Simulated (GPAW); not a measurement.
Records of electronic-structure calculations.

```cif
data_y8n7o
_symmetry_space_group_name_H-M 'P 1'
_symmetry_Int_Tables_number 1
_cell_length_a 6.8971
_cell_length_b 6.8971
_cell_length_c 6.8971
_cell_angle_alpha 60.000
_cell_angle_beta 60.000
_cell_angle_gamma 60.000
_cell_volume 232.00
loop_
_atom_site_label
_atom_site_type_symbol
_atom_site_fract_x
_atom_site_fract_y
_atom_site_fract_z
_atom_site_occupancy
Y1 Y 0.00109 0.99918 0.99886 1
Y2 Y 0.99756 0.99681 0.50196 1
Y3 Y 0.99859 0.50137 0.99715 1
Y4 Y 0.50320 0.99680 0.99654 1
Y5 Y 0.99811 0.50187 0.50208 1
Y6 Y 0.50334 0.99683 0.50122 1
Y7 Y 0.50375 0.50273 0.99593 1
Y8 Y 0.50081 0.49944 0.49902 1
O9 O 0.25117 0.24898 0.24911 1
N10 N 0.25077 0.24951 0.74901 1
N11 N 0.25058 0.74933 0.24928 1
N12 N 0.75061 0.24958 0.24913 1
N13 N 0.25060 0.74946 0.74919 1
N14 N 0.75066 0.24955 0.74915 1
N15 N 0.75084 0.74939 0.24913 1
N16 N 0.75108 0.74907 0.74900 1
_calc_subject 'O K-edge XANES of O on a N site in YN'
_calc_method 'X-ray absorption from dipole matrix elements to empty bands, plane-wave PAW PBE (and 2 further levels or steps)'
_calc_program 'GPAW 26.7.0'
_calc_settings_of_one_run 'absorber element O, edge K, core hole XCH, cutoff 450 eV, 3×3×3 k-mesh, smearing width 0.1 eV, collinear spin, charge keyword -1 e, hole distance 6.897 Å, k mesh spectrum 4×4×4, empty bands 150, core width tabulated 0.1559 eV, starting moments on O, summing to 0.5 μB'
_calc_cost '7 runs, 55 min in all on 4 MPI ranks of Arm Neoverse V1, shared host (the runs of this entry)'
_calc_notes 'The mesh is coarse (0.28 Å⁻¹ between points), so small maxima may be mesh ripples.'
_calc_absorber_and_edge 'O K, atom 9 of the ground-state input (counted from 1)'
_calc_surroundings '5 Y at 2.46 Å and 1 Y at 2.47 Å (octahedral; the defect atom itself)'
_calc_highest_intensity_below_16_ev '2.8 eV above the zero, height 2.49'
_calc_photon_energy_of_the_zero_spin_polarised_hole_raw '530.6 eV (uncertain by a few eV)'
```

[Logs are printed without paths, hosts, clocks, repeated set-up lines and the standing remarks that a program may print on its own settings, such as how far it seeks lower states.]

[Hosts, paths, dates, database ids (printed as entryN), source tags and the programs' standing remarks are cut or masked in the printed files.]

[Lists of maxima count a maximum above −3 eV only where it reaches 4 % of the highest in the window and stands out from its surroundings by 2 % of it (1.5 % where it reaches 55 %); shoulders and weaker maxima are passed over, and of the rest the first, up to two pre-edge ones and the few strongest are named.]
